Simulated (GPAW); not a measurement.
# TlBr: what the settings do to the optical spectrum

Aim: to see which settings the spectrum of TlBr depends on, and what each costs.

Method: DFT, LDA, plane-wave PAW (GPAW data sets), scalar-relativistic, RPA, optical limit, in GPAW 26.7.0.

This is a report of a sequence of runs, with most program output left out.

**1. The starting structure**

Symmetry: Pm-3m, No. 221, cubic system. The conventional cell has a = 3.980 Å, b = 3.980 Å, c = 3.980 Å, α = 90.00°, β = 90.00°, γ = 90.00°. Nearest to Tl lie 8 Br at 3.45 Å. Br has 8 Tl at 3.45 Å nearest. Farther neighbours and most contacts between anions are not listed.

**2. Ground state**

The self-consistent density comes first; it also tells whether there is a gap, which decides the occupations and the need for a Drude term.

This step: DFT, LDA, plane-wave PAW (GPAW data sets), scalar-relativistic, ground state (GPAW 26.7.0).

File gs.py:

```python
from ase import Atoms
from ase.dft.bandgap import bandgap
from gpaw import GPAW, PW, FermiDirac

atoms = Atoms(['Tl', 'Br'],
              cell=[[3.980000000000, 0.000000000000, 0.000000000000],
                    [0.000000000000, 3.980000000000, 0.000000000000],
                    [0.000000000000, 0.000000000000, 3.980000000000]],
              scaled_positions=[[0.000000000000, 0.000000000000, 0.000000000000],
                                [0.500000000000, 0.500000000000, 0.500000000000]],
              pbc=[True, True, True])
atoms.calc = GPAW(mode=PW(450), xc='LDA', kpts={'size': (6, 6, 6), 'gamma': True},
                  occupations=FermiDirac(0.05), maxiter=150, txt='gs.txt')
print('energy (eV)', atoms.get_potential_energy())
print('Fermi level (eV)', atoms.calc.get_fermi_level())
print('valence electrons', atoms.calc.get_number_of_electrons())
print('gap (eV)', bandgap(atoms.calc, output=None)[0])
print('direct gap (eV)', bandgap(atoms.calc, direct=True, output=None)[0])
atoms.calc.write('gs.gpw')
```

Launch:

```bash
> OMP_NUM_THREADS=1 python gs.py
```

Run time: 3.9 s. Hardware: 1 thread of Arm Neoverse V2, shared host; peak memory 0.14 GiB.

Numbers from this step:

| Item | Value |
| --- | --- |
| energy | -6.724 eV |
| Fermi energy | 3.624 eV |
| gap on the k-mesh | 1.627 eV |
| direct gap on the mesh | 1.627 eV |
| electrons | 20 |

There is a gap, 1.63 eV on this mesh (points off the mesh can give less), so no carriers' term is needed.

**3. Bands for the response**

At the fixed density, many empty bands are solved on the mesh of the response, since the spectrum sums over them.

This step: DFT, LDA, plane-wave PAW (GPAW data sets), scalar-relativistic, bands at fixed density (GPAW 26.7.0).

File nscf.py:

```python
from ase.dft.bandgap import bandgap
from gpaw import GPAW, FermiDirac

calc = GPAW('gs.gpw').fixed_density(kpts={'size': (10, 10, 10), 'gamma': True}, nbands=48, convergence={'bands': 42},
                                    occupations=FermiDirac(0.001), txt='nscf.txt')
print('gap (eV)', bandgap(calc, output=None)[0])
print('direct gap (eV)', bandgap(calc, direct=True, output=None)[0])
print('top band over the Fermi level (eV)', min(calc.get_eigenvalues(kpt=k)[41] for k in range(len(calc.get_ibz_k_points()))) - calc.get_fermi_level())
calc.write('full.gpw', mode='all')
```

Launch:

```bash
> OMP_NUM_THREADS=1 python nscf.py
```

Elapsed: 57 s, on 1 thread; peak memory 0.21 GiB.

**4. Dielectric function, RPA**

Local fields let the induced charge screen the field inside the cell, which as a rule lowers ε, most along directions where the density is uneven.

This step: DFT, LDA, plane-wave PAW (GPAW data sets), scalar-relativistic, RPA, optical limit (GPAW 26.7.0).

File df.py:

```python
from gpaw.response.df import DielectricFunction

df = DielectricFunction('full.gpw', frequencies={'type': 'nonlinear', 'domega0': 0.03, 'omega2': 8},
                        ecut=80,
                        eta=0.1,
                        nbands=42,
                        txt='df.txt')
for direction in ['x']:
    df.get_dielectric_function(xc='RPA', direction=direction, filename=f'df_{direction}.csv')
```

Launch:

```bash
> OMP_NUM_THREADS=1 python df.py
```

Elapsed: 8.7 s, on 1 thread; peak memory 0.4 GiB.

Numbers from this step:

```
electronic dielectric constant ε∞, mean over x, y and z (by symmetry where fewer were run) : 6.041
main peak of Im epsilon, first axis                                                        : 4.822 eV
```

The Im ε, E ∥ x has structure finer than the step of the table below, so its rows give means over 0.5 eV, whole bins alone (the curve runs from 0 to 19.9 eV). Peaks (eV: height): 3.68: 8.50, 4.84: 12.4, 9.75: 2.72.

Values under the direct gap are tails of Lorentzian lines. Im ε, E ∥ x against photon energy; means over each step:

photon energy (eV), Im ε, E ∥ x and a bar:
```
      0.5        0.0 
      1.0        0.1 
      1.5        0.4 #
      2.0        0.7 ##
      2.5        2.2 #######
      3.0        3.0 #########
      3.5        5.3 ################
      4.0        6.9 #####################
      4.5        9.9 ##############################
      5.0        9.4 #############################
      5.5        6.0 ##################
      6.0        4.7 ##############
      6.5        3.8 ############
      7.0        3.2 ##########
      7.5        2.0 ######
      8.0        1.3 ####
      8.5        2.0 ######
      9.0        2.1 ######
      9.5        2.2 #######
     10.0        1.8 #####
     10.5        1.2 ####
     11.0        1.1 ###
     11.5        1.3 ####
     12.0        1.0 ###
     12.5        0.9 ###
     13.0        1.0 ###
     13.5        1.4 ####
     14.0        1.1 ###
     14.5        1.1 ###
     15.0        1.0 ###
     15.5        1.0 ###
     16.0        1.2 ####
     16.5        1.0 ###
     17.0        0.5 ##
     17.5        0.4 #
     18.0        0.4 #
     18.5        0.4 #
     19.0        0.4 #
     19.5        0.4 #
```

**5. Broadening, 0.3 eV**

The broadening is typed; it stands in for lifetimes and for the finite mesh, and it sets peak heights.

df.py, as its differences from that of step 4:

```diff
@@ -4,3 +4,3 @@
                         ecut=80,
-                        eta=0.1,
+                        eta=0.3,
                         nbands=42,
```

Launch:

```bash
> OMP_NUM_THREADS=1 python df.py
```

Wall time 8.6 s (1 thread); peak memory 0.4 GiB.

This step gave:

```
electronic dielectric constant ε∞, mean over x, y and z (by symmetry where fewer were run) : 6.018
main peak of Im epsilon, first axis                                                        : 4.746 eV
```

The Im ε has structure finer than the step of the table below, so its rows give means over 0.5 eV, whole bins alone (the curve runs from 0 to 19.9 eV). Peaks (eV: height): base run 3.68: 8.50, 4.84: 12.4, 9.75: 2.72; broadening, 0.3 eV 4.75: 8.97.

The runs together. The Im ε by photon energy; means over each step:

```
photon energy (eV)  base run  broadening, 0.3 eV
               0.5    0.0311              0.0911
               1.0    0.0805               0.226
               1.5     0.392               0.531
               2.0     0.661                1.03
               2.5      2.23                2.18
               3.0      2.97                3.13
               3.5      5.28                4.91
               4.0      6.93                6.68
               4.5      9.86                8.44
               5.0      9.38                8.06
               5.5      5.98                5.91
               6.0      4.69                4.60
               6.5      3.82                3.79
               7.0      3.23                3.14
               7.5      2.03                2.23
               8.0      1.29                1.70
               8.5      1.99                1.95
               9.0      2.08                2.06
               9.5      2.23                2.08
              10.0      1.79                1.73
              10.5      1.22                1.33
              11.0      1.11                1.20
              11.5      1.26                1.20
              12.0     0.970                1.06
              12.5     0.939                1.00
              13.0      1.03                1.08
              13.5      1.37                1.23
              14.0      1.06                1.10
              14.5      1.08                1.05
              15.0     0.988                1.00
              15.5     0.991                1.01
              16.0      1.22                1.10
              16.5      1.02               0.941
              17.0     0.545               0.626
              17.5     0.433               0.494
              18.0     0.423               0.456
              18.5     0.436               0.449
              19.0     0.409               0.430
              19.5     0.398               0.411
```

ε∞ goes from 6.04 to 6.02 and the main peak goes from 4.82 to 4.75 eV, at about the same cost with the bands' step included (this step alone took 8.6 s, against 8.7 s).

**6. Long-range kernel, α = 0.1 with scissors of 1.5 eV**

The long-range kernel −α/q² adds an attraction of electron and hole with one typed parameter; it suits continuum excitons, not bound series.

This step: DFT, LDA, plane-wave PAW (GPAW data sets), scalar-relativistic, linear-response TDDFT with the long-range kernel, α = 0.1, optical limit (GPAW 26.7.0).

File df.py:

```python
from gpaw.response.df import DielectricFunction

df = DielectricFunction('full.gpw', frequencies={'type': 'nonlinear', 'domega0': 0.03, 'omega2': 8},
                        ecut=80,
                        eta=0.1,
                        nbands=42,
                        eshift=1.5,
                        txt='df.txt')
for direction in ['x']:
    df.get_dielectric_function(xc='LR0.1', direction=direction, filename=f'df_{direction}.csv')
```

Launch:

```bash
> OMP_NUM_THREADS=1 python df.py
```

Run time: 8.6 s. Hardware: 1 thread; peak memory 0.4 GiB.

Read-outs, printed or worked out from the files:

| Quantity | Value |
| --- | --- |
| electronic dielectric constant ε∞, mean over x, y and z (by symmetry where fewer were run) | 5.015 |
| main peak of Im epsilon, first axis | 6.307 eV |

The Im ε has structure finer than the step of the table below, so its rows give means over 1 eV, whole bins alone (the curve runs from 0 to 19.9 eV). Peaks (eV: height): base run 3.7: 8.50, 4.8: 12.4, 9.8: 2.72; long-range kernel, α = 0.1 with scissors of 1.5 eV 5.2: 9.50, 6.3: 12.4, 11.3: 2.71.

The runs together. The Im ε by photon energy; means over each step:

```csv
photon energy (eV),base run,"long-range kernel, α = 0.1 with scissors of 1.5 eV"
1,0.102,0.0238
2,0.880,0.0651
3,3.01,0.368
4,7.61,2.39
5,9.03,5.64
6,4.52,10.0
7,3.19,6.06
8,1.53,3.74
9,2.14,2.04
10,1.73,1.89
11,1.16,2.20
12,1.06,1.25
13,1.10,1.16
14,1.15,0.954
15,1.000,1.25
16,1.17,1.05
17,0.600,1.04
18,0.414,0.986
19,0.419,0.446
```

ε∞ goes from 6.04 to 5.02 and the main peak goes from 4.82 to 6.31 eV, at about the same cost with the bands' step included (this step alone took 8.6 s, against 8.7 s). Kernel and scissors change together here, so their effects are mixed.

**7. One more variant**

In this try the input is made faulty on purpose, to show what that does.

This step: DFT, LDA, plane-wave PAW (GPAW data sets), scalar-relativistic, RPA, optical limit (GPAW 26.7.0).

File df.py:

```python
from gpaw.response.df import DielectricFunction

df = DielectricFunction('full.gpw', frequencies={'type': 'nonlinear', 'domega0': 0.03, 'omega2': 8},
                        ecut=80,
                        eta=0.1,
                        nbands=11,
                        txt='df.txt')
for direction in ['x']:
    df.get_dielectric_function(xc='RPA', direction=direction, filename=f'df_{direction}.csv')
```

Launch:

```bash
> OMP_NUM_THREADS=1 python df.py
```

Run time: 3.8 s. Hardware: 1 thread; peak memory 0.35 GiB.

The run finished. A setting was moved off its sound value on purpose, so it serves as a test and not as the result.

The fault put into the input: too few bands in the response.

The cure is to go back to the base run's input.

ε∞ goes from 6.04 to 4.36 and the main peak goes from 4.82 to 4.78 eV, at about the same cost with the bands' step included (this step alone took 3.8 s, against 8.7 s).

The Im ε has structure finer than the step of the table below, so its rows give means over 0.5 eV, whole bins alone (the curve runs from 0 to 19.9 eV). Peaks (eV: height): sound run 3.68: 8.50, 4.84: 12.4, 9.75: 2.72; this run 3.68: 8.71, 4.79: 11.5.

The runs together. Im ε against photon energy; means over each step:

| photon energy (eV) | sound run | this run |
| --- | --- | --- |
| 0.5 | 0.0311 | 0.0279 |
| 1.0 | 0.0805 | 0.0737 |
| 1.5 | 0.392 | 0.378 |
| 2.0 | 0.661 | 0.639 |
| 2.5 | 2.23 | 2.21 |
| 3.0 | 2.97 | 2.97 |
| 3.5 | 5.28 | 5.36 |
| 4.0 | 6.93 | 7.00 |
| 4.5 | 9.86 | 9.67 |
| 5.0 | 9.38 | 7.00 |
| 5.5 | 5.98 | 2.32 |
| 6.0 | 4.69 | 1.29 |
| 6.5 | 3.82 | 0.455 |
| 7.0 | 3.23 | 0.309 |
| 7.5 | 2.03 | 0.245 |
| 8.0 | 1.29 | 0.345 |
| 8.5 | 1.99 | 0.796 |
| 9.0 | 2.08 | 0.505 |
| 9.5 | 2.23 | 0.230 |
| 10.0 | 1.79 | 0.0639 |
| 10.5 | 1.22 | 0.0529 |
| 11.0 | 1.11 | 0.0326 |
| 11.5 | 1.26 | 0.0341 |
| 12.0 | 0.970 | 0.0915 |
| 12.5 | 0.939 | 0.163 |
| 13.0 | 1.03 | 0.243 |
| 13.5 | 1.37 | 0.583 |
| 14.0 | 1.06 | 0.393 |
| 14.5 | 1.08 | 0.214 |
| 15.0 | 0.988 | 0.0366 |
| 15.5 | 0.991 | 0.0499 |
| 16.0 | 1.22 | 0.0273 |
| 16.5 | 1.02 | 0.0201 |
| 17.0 | 0.545 | 0.0363 |
| 17.5 | 0.433 | 0.0261 |
| 18.0 | 0.423 | 0.0138 |
| 18.5 | 0.436 | 0.00605 |
| 19.0 | 0.409 | 0.00397 |
| 19.5 | 0.398 | 0.00401 |

**8. Bootstrap kernel with scissors of 1.5 eV**

The bootstrap kernel takes its long-range strength from the dielectric function itself, with no typed parameter.

This step: DFT, LDA, plane-wave PAW (GPAW data sets), scalar-relativistic, linear-response TDDFT with the bootstrap kernel, optical limit (GPAW 26.7.0).

File df.py:

```python
from gpaw.response.df import DielectricFunction

df = DielectricFunction('full.gpw', frequencies={'type': 'nonlinear', 'domega0': 0.03, 'omega2': 8},
                        ecut=80,
                        eta=0.1,
                        nbands=42,
                        eshift=1.5,
                        txt='df.txt')
for direction in ['x']:
    df.get_dielectric_function(xc='Bootstrap', direction=direction, filename=f'df_{direction}.csv')
```

Launch:

```bash
> OMP_NUM_THREADS=1 python df.py
```

It took 8.6 s on 1 thread; peak memory 0.4 GiB.

Numbers from this step:

- electronic dielectric constant ε∞, mean over x, y and z (by symmetry where fewer were run): 5.610
- main peak of Im epsilon, first axis: 5.109 eV

The Im ε has structure finer than the step of the table below, so its rows give means over 0.5 eV, whole bins alone (the curve runs from 0 to 19.9 eV). Peaks (eV: height): base run 3.68: 8.50, 4.84: 12.4, 9.75: 2.72; bootstrap kernel with scissors of 1.5 eV 5.12: 14.8, 5.71: 12.3.

The runs together. The Im ε by photon energy; means over each step:

```csv
photon energy (eV),base run,bootstrap kernel with scissors of 1.5 eV
0.5,0.0311,0.0145
1.0,0.0805,0.0310
1.5,0.392,0.0525
2.0,0.661,0.0854
2.5,2.23,0.155
3.0,2.97,0.660
3.5,5.28,1.21
4.0,6.93,4.16
4.5,9.86,5.24
5.0,9.38,10.1
5.5,5.98,10.4
6.0,4.69,11.7
6.5,3.82,7.63
7.0,3.23,4.80
7.5,2.03,3.92
8.0,1.29,3.32
8.5,1.99,2.73
9.0,2.08,1.73
9.5,2.23,1.23
10.0,1.79,1.95
10.5,1.22,2.01
11.0,1.11,2.11
11.5,1.26,1.60
12.0,0.970,1.14
12.5,0.939,1.06
13.0,1.03,1.23
13.5,1.37,0.925
14.0,1.06,0.923
14.5,1.08,1.03
15.0,0.988,1.35
15.5,0.991,1.03
16.0,1.22,1.05
16.5,1.02,0.960
17.0,0.545,0.971
17.5,0.433,1.18
18.0,0.423,0.948
18.5,0.436,0.515
19.0,0.409,0.415
19.5,0.398,0.414
```

ε∞ goes from 6.04 to 5.61 and the main peak goes from 4.82 to 5.11 eV, at about the same cost with the bands' step included (this step alone took 8.6 s, against 8.7 s). Kernel and scissors change together here, so their effects are mixed.

**9. Fewer bands**

Against step 4, at the same geometry, the band count changes.

How many empty bands does the window need?

This step: DFT, LDA, plane-wave PAW (GPAW data sets), scalar-relativistic, RPA, optical limit (GPAW 26.7.0).

File df.py:

```python
from gpaw.response.df import DielectricFunction

df = DielectricFunction('full.gpw', frequencies={'type': 'nonlinear', 'domega0': 0.03, 'omega2': 8},
                        ecut=80,
                        eta=0.1,
                        nbands=20,
                        txt='df.txt')
for direction in ['x']:
    df.get_dielectric_function(xc='RPA', direction=direction, filename=f'df_{direction}.csv')
```

Launch:

```bash
> OMP_NUM_THREADS=1 python df.py
```

It took 5.6 s on 1 thread; peak memory 0.37 GiB.

This step gave:

- electronic dielectric constant ε∞, mean over x, y and z (by symmetry where fewer were run): 6.004
- main peak of Im epsilon, first axis: 4.825 eV

The runs together. Table of Im ε by photon energy; read off at these points:

| photon energy (eV) | base run | fewer bands |
| --- | --- | --- |
| 0.00 | 0 | 0 |
| 0.50 | 0.0306 | 0.0304 |
| 1.00 | 0.0768 | 0.0764 |
| 1.50 | 0.360 | 0.358 |
| 2.00 | 0.465 | 0.462 |
| 2.50 | 1.99 | 1.98 |
| 3.00 | 2.68 | 2.68 |
| 3.50 | 4.80 | 4.75 |
| 3.68 | 8.49 | 8.44 |
| 4.00 | 5.86 | 5.82 |
| 4.50 | 10.2 | 10.1 |
| 4.84 | 12.4 | 12.3 |
| 5.00 | 8.51 | 8.48 |
| 5.50 | 5.43 | 5.45 |
| 6.00 | 4.66 | 4.69 |
| 6.50 | 3.72 | 3.72 |
| 7.00 | 2.95 | 2.99 |
| 7.50 | 2.06 | 2.11 |
| 8.00 | 1.18 | 1.17 |
| 8.50 | 2.02 | 1.99 |
| 9.00 | 2.03 | 2.07 |
| 9.50 | 1.85 | 1.90 |
| 9.75 | 2.72 | 2.78 |
| 10.00 | 1.62 | 1.76 |
| 10.50 | 1.18 | 1.24 |
| 11.00 | 1.07 | 1.15 |
| 11.50 | 1.32 | - |
| 12.00 | 0.840 | - |
| 12.50 | 0.916 | - |
| 13.00 | 0.999 | - |
| 13.50 | 1.55 | - |
| 14.00 | 1.05 | - |
| 14.50 | 1.12 | - |
| 15.00 | 0.994 | - |
| 15.50 | 0.953 | - |
| 16.00 | 1.20 | - |
| 16.50 | 1.03 | - |
| 17.00 | 0.513 | - |
| 17.50 | 0.425 | - |
| 18.00 | 0.460 | - |
| 18.50 | 0.464 | - |
| 19.00 | 0.402 | - |
| 19.50 | 0.400 | - |

ε∞ goes from 6.04 to 6.00 and the main peak stays at 4.82 eV, at about the same cost with the bands' step included (this step alone took 5.6 s, against 8.7 s).

**10. Cost and result**

Missteps, static runs and runs along another axis are left out of this table.

Times include the step that made the bands; memory is that of the last step alone.

Times are for 1 thread of Arm Neoverse V2, shared host. The series side by side:

```
no.                                                 run  electronic dielectric constant ε∞, mean over x, y and z (by symmetry where fewer were run)  main peak of Im epsilon, first axis (eV)  time  memory (GiB)
  1                            dielectric function, RPA                                                                                       6.041                                     4.822  65 s           0.4
  2                                  broadening, 0.3 eV                                                                                       6.018                                     4.746  65 s           0.4
  3  long-range kernel, α = 0.1 with scissors of 1.5 eV                                                                                       5.015                                     6.307  65 s           0.4
  4            bootstrap kernel with scissors of 1.5 eV                                                                                       5.610                                     5.109  65 s           0.4
  5                                         fewer bands                                                                                       6.004                                     4.825  62 s          0.37
```

**11. What came out**

* electronic dielectric constant ε∞, mean over x, y and z (by symmetry where fewer were run) (RPA): 6.04
* main peak of Im epsilon, first axis: 4.82 eV

**Reading.** ε∞, missteps apart, moves most in “long-range kernel, α = 0.1 with scissors of 1.5 eV” (-17 %) and “bootstrap kernel with scissors of 1.5 eV” (-7 %). It changes by under 1 % in “fewer bands” and “broadening, 0.3 eV”. On the mesh the gap is 1.63 eV and the least direct gap 1.63 eV. Across the runs of step 10 the electronic dielectric constant ε∞, mean over x, y and z (by symmetry where fewer were run) runs from 5.02 (long-range kernel, α = 0.1 with scissors of 1.5 eV) to 6.04 (dielectric function, RPA). In the base spectrum excitons and phonon-assisted transitions are missing; LDA gaps are as a rule too small, which pulls the onset down and ε∞ up, while the missing spin-orbit coupling works the other way with such heavy atoms. Long-range and bootstrap kernels model the attraction of electron and hole only roughly. Spin-orbit coupling is left out although heavy atoms are present. The sum runs over mesh points, so small or evenly spaced maxima can still be ripples of the mesh.

[Machine, clock and banner lines and Python warnings are left out of the logs.]

[Logs are printed without paths, hosts, clocks, repeated set-up lines and the standing remarks that a program may print on its own settings, such as how far it seeks lower states.]

[Hosts, paths, dates, database ids (printed as entryN), source tags and the programs' standing remarks are cut or masked in the printed files.]
